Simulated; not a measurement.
**BP (F-43m): V_B, q = −3**

One charge state (−3) of a vacancy in BP (F-43m), run in a cell of 54 host atoms with 1 B taken out.

Program: an electronic-structure code. Level of theory: plane-wave PAW DFT, r2SCAN; relaxation and single points of a defect supercell at fixed charge in a uniform background. Results are calculated unless marked as measured.

## 1. Starting point

The cell holds 53 atoms: 26 B and 27 P. Its edges and angles: a = 9.479 Å, b = 9.479 Å, c = 9.479 Å, α = 60.0°, β = 60.0°, γ = 60.0°. It derives from BP (space group F-43m). Nearest the centre at fractional (0.667, 0.333, 0.667): P22 at 1.93 Å, P40 at 1.93 Å, P28 at 1.93 Å, P24 at 1.93 Å, B41 at 3.16 Å, B37 at 3.16 Å, B35 at 3.16 Å, B43 at 3.16 Å. The cell carries charge −3.

Coordinates:

```xyz
53
Lattice="0.0000 6.7025 6.7025 6.7025 0.0000 6.7025 6.7025 6.7025 0.0000" Properties=species:S:1:pos:R:3 pbc="T T T"
B     0.0000    0.0000    0.0000
P     3.3512    3.3512    3.3512
B     2.2342    2.2342    0.0000
P     5.5854    5.5854    3.3512
B     4.4683    4.4683    0.0000
P     7.8196    7.8196    3.3512
B     2.2342    0.0000    2.2342
P     5.5854    3.3512    5.5854
B     4.4683    2.2342    2.2342
P     7.8196    5.5854    5.5854
B     6.7025    4.4683    2.2342
P    10.0537    7.8196    5.5854
B     4.4683    0.0000    4.4683
P     7.8196    3.3512    7.8196
B     6.7025    2.2342    4.4683
P    10.0537    5.5854    7.8196
B     8.9367    4.4683    4.4683
P    12.2879    7.8196    7.8196
B     0.0000    2.2342    2.2342
P     3.3512    5.5854    5.5854
B     2.2342    4.4683    2.2342
P     5.5854    7.8196    5.5854
B     4.4683    6.7025    2.2342
P     7.8196   10.0537    5.5854
B     2.2342    2.2342    4.4683
P     5.5854    5.5854    7.8196
B     4.4683    4.4683    4.4683
P     7.8196    7.8196    7.8196
B     6.7025    6.7025    4.4683
P    10.0537   10.0537    7.8196
B     4.4683    2.2342    6.7025
P     7.8196    5.5854   10.0537
B     6.7025    4.4683    6.7025
P    10.0537    7.8196   10.0537
B     8.9367    6.7025    6.7025
P    12.2879   10.0537   10.0537
B     0.0000    4.4683    4.4683
P     3.3512    7.8196    7.8196
B     2.2342    6.7025    4.4683
P     5.5854   10.0537    7.8196
B     4.4683    8.9367    4.4683
P     7.8196   12.2879    7.8196
B     2.2342    4.4683    6.7025
P     5.5854    7.8196   10.0537
B     4.4683    6.7025    6.7025
P     7.8196   10.0537   10.0537
P    10.0537   12.2879   10.0537
B     4.4683    4.4683    8.9367
P     7.8196    7.8196   12.2879
B     6.7025    6.7025    8.9367
P    10.0537   10.0537   12.2879
B     8.9367    8.9367    8.9367
P    12.2879   12.2879   12.2879
```

Known beforehand: the electronic dielectric constant, 9.31, and the static one, 9.42, computed on the host (DFPT, PBEsol, on the r2SCAN cell), and a cell off the functional's own equilibrium shifts the ionic part.

The relaxed host is scaled by −1.5 % along all axes; the dielectric constants are those of the unstrained host.

The cell's shortest repeat is 9.5 Å.

## 2. Geometry, r2SCAN

Each atom starts 0.05 Å or so off its site in a random direction: a symmetric start keeps its symmetry, and would miss off-centre moves and Jahn–Teller distortions. Forces are taken on a 2×2×2 shifted mesh. The cell holds 3 electrons more than the neutral one, with a uniform background that keeps it neutral on the whole.

qm3.relax/input.yaml reads:

```yaml
crystal:
  lattice:
    - [0.0, 2.23416263, 2.23416263]
    - [2.23416263, 0.0, 2.23416263]
    - [2.23416263, 2.23416263, 0.0]
  atoms:
    - { symbol: B, position: [0.0, 0.0, 0.0] }
    - { symbol: P, position: [0.75, 0.75, 0.75] }
  supercell: [3, 3, 3]
  defects: [{ vacancy: 46 }]
total_charge: -3
basis:
  ecutwfc: 500
  xc_grid: 2
hamiltonian:
  xc: r2scan
  pseudopotentials: { kind: paw, paw: { folder: soft_1 } }
kpoints:
  mp_grid: { grid: [2, 2, 2], shift: [0.5, 0.5, 0.5] }
scf:
  occupations: { method: fixed }
  max_iter: 80
output:
  forces: true
  charged_corrections: { epsilon: 9.31, static_epsilon: 9.42 }
relax:
  f_tol: 0.02
  max_steps: 80
  random_displacement: { amplitude: 0.05, seed: 8796 }
checkpoint:
  write: "../qm3.relax.run"
  compress: false
  write_wavefunctions: true
  write_every: 100000
```

Run with:

```
$ dft run input.yaml --threads 8 --pin off --max-ram 15073MiB --backend cpu --events-out ev --progress --plain --runs-dir out
```

Numbers of over 12 decimals in the logs are rounded to 6 here.

What it wrote:

```text
[... repeated set-up lines and file paths are left out, and long positions are rounded to six places ...]
Engine: dft, x86_64-unknown-linux-gnu
Pseudopotentials: kind: paw
Pseudopotential: B, paw, valence charge 3, recommended cutoff 500 eV (meta_gga), soft_1/B.paw
Pseudopotential: P, paw, valence charge 5, recommended cutoff 500 eV (meta_gga), soft_1/P.paw
Functional definition: r2SCAN
  parameter k0 = 0.174
  parameter k1 = 0.065
  parameter a1 = 4.9479
  exchange = r2scan_x(k0 = k0, k1 = k1, a1 = a1)
  correlation = r2scan_c
Crystal: 53 atoms, lattice volume = 602.196 Å³
Basis set: ecut = 500 eV, 15353 PW (Γ), exchange–correlation on 144×144×144 points (8 copies of the dense FFT grid, shifted against one another)
Bands: 161, of which v1, the nominal top of the filled ones, is band 108 counted from 1 (107 counted from 0)
Symmetry: 1 space group operations
k-points: 4 of 8 (time reversal used)
Non-local potential: B, projectors of the file, l = 0: 2, l = 1: 2, l = 2: 1
Non-local potential: P, projectors of the file, l = 0: 2, l = 1: 2, l = 2: 1
PAW form: soft (Blöchl's): semilocal exchange-correlation on the pseudo side does not see the compensation charge
PAW frozen core: B, regenerated for the run's functional (the file was generated under x = pbe(κ = 0.804, μ = 0.219515), c = pbe(β = 0.066725))
PAW frozen core: P, regenerated for the run's functional (the file was generated under x = pbe(κ = 0.804, μ = 0.219515), c = pbe(β = 0.066725))
PAW one-centre angular grid: B, 302 points (default); XC on 223 of its mesh's 2233 points in the sphere
PAW one-centre angular grid: P, 302 points (default); XC on 160 Gauss nodes
Initial density: superposition of atomic densities (chi_scale 0.1, normalization cell, long waves kept (reshape's long-wave potential 0.02 eV rms))
Initial wavefunctions: pseudopotential atomic-orbital guess
Functional: x = r2scan, c = r2scan; τ floored in thin density (d = 2e-4 eV/Å³)
SCF iter   1: F=—  HF=-24567.608593 eV  |F-HF|=—  |Δ(HF+E_count)|=         —  Δρ=9.01e-2  dr2=5.45e1  dr2_τ=6.54e0  ethr=3.10e-3  ⟨swp⟩=6.0  Hψ=2315  notcnv=0  defer=193
preconditioner: auto → Resta (q_TF=auto, 2.300 Å⁻¹)  ε∞=4.5  [insulator: Δε(μ)=0.782 eV  Ē_g=11.882 eV  n_scr=136 (ndim 8)  ℏωp=22.2 eV  f_vac=0.000  ε∞_Penn≈4.5]
SCF iter   2: F=—  HF=-24557.663828 eV  |F-HF|=—  |Δ(HF+E_count)|=    9.94e0  Δρ=4.44e-2  dr2=1.16e1  dr2_τ=2.58e-1  ethr=3.10e-3  ⟨swp⟩=3.0  Hψ=1158  notcnv=0  defer=194
SCF iter   3: F=—  HF=-24556.386330 eV  |F-HF|=—  |Δ(HF+E_count)|=    1.28e0  Δρ=8.62e-3  dr2=4.67e-1  dr2_τ=1.55e-2  ethr=3.10e-3  ⟨swp⟩=2.0  Hψ=810  notcnv=0  defer=191
SCF iter   4: F=—  HF=-24556.421917 eV  |F-HF|=—  |Δ(HF+E_count)|=   3.56e-2  Δρ=1.53e-3  dr2=1.07e-2  dr2_τ=6.73e-4  ethr=2.16e-4  ⟨swp⟩=2.0  Hψ=871  notcnv=0  defer=204
SCF iter   5: F=—  HF=-24556.425590 eV  |F-HF|=—  |Δ(HF+E_count)|=   3.67e-3  Δρ=3.13e-4  dr2=1.47e-3  dr2_τ=4.58e-5  ethr=4.95e-6  ⟨swp⟩=3.0  Hψ=913  notcnv=0  defer=204
SCF iter   6: F=—  HF=-24556.425299 eV  |F-HF|=—  |Δ(HF+E_count)|=   2.91e-4  Δρ=7.38e-5  dr2=6.24e-5  dr2_τ=2.24e-6  ethr=6.83e-7  ⟨swp⟩=2.0  Hψ=773  notcnv=0  defer=204
SCF iter   7: F=-24556.425298 eV  HF=-24556.425299 eV  |F-HF|=3.82e-7  |Δ(HF+E_count)|=   1.05e-7  Δρ=1.94e-5  dr2=2.01e-6  dr2_τ=8.92e-8  ethr=4.63e-9  ⟨swp⟩=6.2  Hψ=2148  notcnv=0
SCF 1 converged in 7 iterations: F = -24556.425298 eV  dr2 = 2.01e-6
  greatest PAW one-centre occupation: 0.780 electrons in one spin orbital (limit 2), on the P atom at site 39 (counted from 0), in its partial waves of l = 0
relax step   1: F+E_penalty+E_count = -24556.42529836 eV  Δ(F+E_penalty+E_count) = +0.000e0 eV  max|allowed force component| = 2.383e0 eV/Å  Δτ_max = 0.0000 Å  (7 SCF iters, dr2 threshold 1.00e-5 eV, accepted)
[... the SCF cycles and remarks between the steps are left out from here to the last step ...]
relax step   2: F+E_penalty+E_count = -24557.76014683 eV  Δ(F+E_penalty+E_count) = -1.335e0 eV  max|allowed force component| = 1.010e0 eV/Å  Δτ_max = 0.1413 Å  (5 SCF iters, dr2 threshold 1.00e-4 eV, accepted)
relax step   3: F+E_penalty+E_count = -24558.05094670 eV  Δ(F+E_penalty+E_count) = -2.908e-1 eV  max|allowed force component| = 1.162e-1 eV/Å  Δτ_max = 0.0473 Å  (4 SCF iters, dr2 threshold 6.38e-5 eV, accepted)
relax step   4: F+E_penalty+E_count = -24558.05435947 eV  Δ(F+E_penalty+E_count) = -3.413e-3 eV  max|allowed force component| = 1.917e-2 eV/Å  Δτ_max = 0.0198 Å  (4 SCF iters, dr2 threshold 8.44e-7 eV, accepted)
iter 1 solved again at ethr=3.52e-10 eV; its pass at ethr=3.10e-3 eV (dr2=7.60e-7 eV) is discarded
SCF iter   1: F=—  HF=-24558.054359 eV  |F-HF|=—  |Δ(HF+E_count)|=         —  Δρ=1.19e-5  dr2=7.60e-7  dr2_τ=4.68e-8  ethr=3.52e-10  ⟨swp⟩=1.0  Hψ=1520  notcnv=0  defer=203
SCF iter   2: F=—  HF=-24558.054359 eV  |F-HF|=—  |Δ(HF+E_count)|=   1.86e-7  Δρ=7.24e-6  dr2=2.65e-7  dr2_τ=3.94e-9  ethr=3.52e-10  ⟨swp⟩=2.0  Hψ=473  notcnv=0  defer=203
SCF iter   3: F=-24558.054360 eV  HF=-24558.054360 eV  |F-HF|=1.28e-9  |Δ(HF+E_count)|=   1.28e-7  Δρ=1.21e-6  dr2=1.02e-8  dr2_τ=7.01e-10  ethr=4.63e-11  ⟨swp⟩=5.0  Hψ=1881  notcnv=0
SCF 5 converged in 3 iterations: F = -24558.054360 eV  dr2 = 1.02e-8
relax step   5: F+E_penalty+E_count = -24558.05435959 eV  Δ(F+E_penalty+E_count) = -1.270e-7 eV  max|allowed force component| = 1.934e-2 eV/Å  Δτ_max = 0.0000 Å  (3 SCF iters, accepted)
NSCF: frozen V_eff on 4 k-points
the band table was solved once a step of the walk had ended and its energy, with any forces and stress, was formed, with the checks that follow a solve (3910 applications of the Hamiltonian). They found nothing against the state; [...]
iter 1 solved again at ethr=4.76e-12 eV; its pass at ethr=3.10e-3 eV (dr2=1.03e-8 eV) is discarded
SCF iter   1: F=—  HF=-24558.054360 eV  |F-HF|=—  |Δ(HF+E_count)|=         —  Δρ=1.21e-6  dr2=1.02e-8  dr2_τ=7.03e-10  ethr=4.76e-12  ⟨swp⟩=1.0  Hψ=1800  notcnv=0
SCF iter   2: F=-24558.054360 eV  HF=-24558.054360 eV  |F-HF|=1.44e-9  |Δ(HF+E_count)|=   1.89e-9  Δρ=7.24e-7  dr2=3.21e-9  dr2_τ=5.21e-11  ethr=4.74e-12  ⟨swp⟩=3.0  Hψ=1277  notcnv=0
SCF 6 converged in 2 iterations: F = -24558.054360 eV  dr2 = 3.21e-9
NSCF: frozen V_eff on 4 k-points
the band table was solved once a step of the walk had ended and its energy, with any forces and stress, was formed, with the checks that follow a solve (2405 applications of the Hamiltonian). They found nothing against the state; [...]
SCF converged after 2 iterations
Free energy (F): -24558.054360 eV
Harris-Foulkes:  -24558.054360 eV  (|F-HF|=1.44e-9)
Internal energy: -24558.054360 eV  (E = F + TS)
E sigma→0 (E₀):  -24558.054360 eV
Fermi energy:    10.740517 eV
--- Per-component energies (eV) ---
  E_band       = 601.628652
  E_kinetic    = 3315.276613
  E_local      = -1554.289653  (includes V_loc(G=0)·N_el)
  E_nonlocal   = 1057.291324
  E_hartree    = 449.168320
  E_xc         = -2758.211980
  E_vxc        = -2971.691215  (∫ρ·V_xc dr)
  E_paw        = -17357.719765  (= ΣΔE_a)
  E_vpaw       = -278.461640  (= ΣTr[D̂ρ^β])
  E_aug_tail   = 0.000007  (compensation charges beyond the density's cutoff)
  E_vtau       = 135.166458  (kinetic-family band-sum trace: ∫τ·v_τ [+ j·A + Jᵃ·Aᵃ] dr)
  E_ewald      = -7706.636985
  E_core_change = -2.932238  (= ΣΔE_core)
  E_smearing   = -0.000000  (= −TS)
  E_closure    = 0.000000  (closes the sum)
  E_deformation_potential = -50.323501  (in the stress; not in F)
  Σ components = -24558.054360   (vs F -24558.054360, Δ=0.00e0)
--- Forces (eV/Å), atoms counted from 1 ---
  atom   1  B      0.00202754    -0.00201237     0.00304636
  atom   2  P      0.00791427     0.00976076    -0.00287536
  [... 2 atoms left out ...]
  atom   5  B     -0.00603915     0.00267686    -0.00081464
  [... 5 atoms left out ...]
  atom  11  B      0.00736899     0.00279418     0.00273665
  [... 10 atoms left out ...]
  atom  22  P      0.01108711     0.00917421     0.01934546
  [... 1 atom left out ...]
  atom  24  P      0.00056368     0.00155347     0.00765045
  atom  25  B      0.00450451    -0.00474401    -0.00010208
  [... 2 atoms left out ...]
  atom  28  P      0.00464782    -0.00196174     0.00632484
  [... 6 atoms left out ...]
  atom  35  B      0.00232884    -0.00272991    -0.00293813
  [... 4 atoms left out ...]
  atom  40  P      0.00544510     0.00048829     0.00260886
  [... 2 atoms left out ...]
  atom  43  B     -0.00117996     0.00508228     0.01135223
  [... 8 atoms left out ...]
  atom  52  B      0.00454573     0.00944805     0.00691269
  [... 1 atom left out ...]
  max |Σ_I F_I| component: 7.92e-4 eV/Å
--- Charged-cell corrections in eV (Makov–Payne, q = -3.000 e, ε = 9.420) ---
  F (periodic)     = -24558.054360  (uncorrected; the corrections below are reported, never added to it)
  E_corr1          = +2.352738  (monopole, q²α_M/2εL)
  F Makov-Payne    = -24555.701621  (F + E_corr1; no measured alignment; for a localised charge, not one spread in a band: unchecked)
  no potential alignment in this run, which stands beside a crystal: run the host's input off dft write-host-input, and read the two finished runs by dft place-levels (neither reads a slab, a wire or a sheet, whose cell leaves a vacuum)
--- Band table (eV) ---
  k-point 0: bands = ["-6.9155", "-5.8424", "-5.1974", "-5.1971", [... 153 left out ...] "16.0558", "16.1021", "16.2744", "16.2748"]
  k-point 1: bands = ["-6.5817", "-6.1833", "-5.8517", "-5.5081", [... 153 left out ...] "16.1121", "16.1871", "16.2725", "16.3380"]
  [... further k-points left out ...]
--- Relaxed structure (5 steps of the walk, 5 accepted, 0 SCFs on fresh bases) ---
  F+E_penalty+E_count = -24558.05435959 eV   max|allowed force component| = 1.934e-2 eV/Å
  atoms:
    - { symbol: B, position: [-0.000371, 0.000262, -0.000224] }
    - { symbol: P, position: [0.248831, 0.251258, 0.248969] }
    [... 2 atoms left out ...]
    - { symbol: B, position: [0.000508, 0.004092, 0.664617] }
    [... 5 atoms left out ...]
    - { symbol: B, position: [0.000412, 0.330691, 0.664307] }
    [... 10 atoms left out ...]
    - { symbol: P, position: [0.589394, 0.255859, 0.589591] }
    [... 1 atom left out ...]
    - { symbol: P, position: [0.587981, 0.254617, 0.901900] }
    - { symbol: B, position: [0.337548, 0.331002, 0.000647] }
    [... 2 atoms left out ...]
    - { symbol: P, position: [0.588086, 0.568154, 0.588172] }
    [... 6 atoms left out ...]
    - { symbol: B, position: [0.337612, 0.667009, 0.664578] }
    [... 4 atoms left out ...]
    - { symbol: P, position: [0.901765, 0.254536, 0.588195] }
    [... 2 atoms left out ...]
    - { symbol: B, position: [0.664060, 0.330710, 0.000629] }
    [... 8 atoms left out ...]
    - { symbol: B, position: [0.664105, 0.666916, 0.664295] }
    [... 1 atom left out ...]
```

Run time: 52 s. Hardware: 8 threads of Intel Xeon Platinum 8375C at 2.90GHz (Ice Lake), shared host; peak memory 3 GiB.

Step by step:

```csv
step,energy less that of the first step (eV),largest force component (eV/Å)
1,0.0000,2.3833
2,-1.3348,1.0102
3,-1.6256,0.1162
4,-1.6291,0.0192
5,-1.6291,0.0193
```

The atoms that moved most (Å, from the sites as typed, ahead of the random displacement, the mean shift of all atoms taken out):

```csv
atom,dx,dy,dz,length
P22,0.080,0.081,0.080,0.139
P28,-0.070,0.063,-0.070,0.117
P24,-0.069,-0.070,0.062,0.116
P40,0.062,-0.069,-0.069,0.116
B52,-0.015,-0.035,-0.016,0.041
B29,-0.032,0.018,0.018,0.041
B43,-0.014,-0.015,-0.035,0.041
B45,0.018,0.018,-0.032,0.041
```

The largest force component ends at 0.0193 eV/Å, within the tolerance of 0.02 eV/Å. The energy fell by 1.63 eV, counted from the randomly displaced start.

The atoms nearest to the centre after the run:

```csv
atom,distance (Å)
P22,1.794
P28,1.817
P40,1.820
P24,1.821
B45,3.132
B29,3.133
B41,3.134
B52,3.139
B11,3.140
B9,3.141
B43,3.141
B35,3.141
B50,3.141
B37,3.143
B5,3.143
B25,3.143
```

(Part 1 of 2 ends here.)

[Logs are printed without paths, hosts, clocks, repeated set-up lines and the standing remarks that a program may print on its own settings, such as how far it seeks lower states.]

[Hosts, paths, dates, database ids (printed as entryN), source tags and the programs' standing remarks are cut or masked in the printed files.]

[A defect's name tells the site on which it was built; relaxed atoms can leave that site.]

[For some hosts the program warned that the k-mesh of the response run may be too coarse for force constants and the static dielectric constant; such warnings are not shown here.]
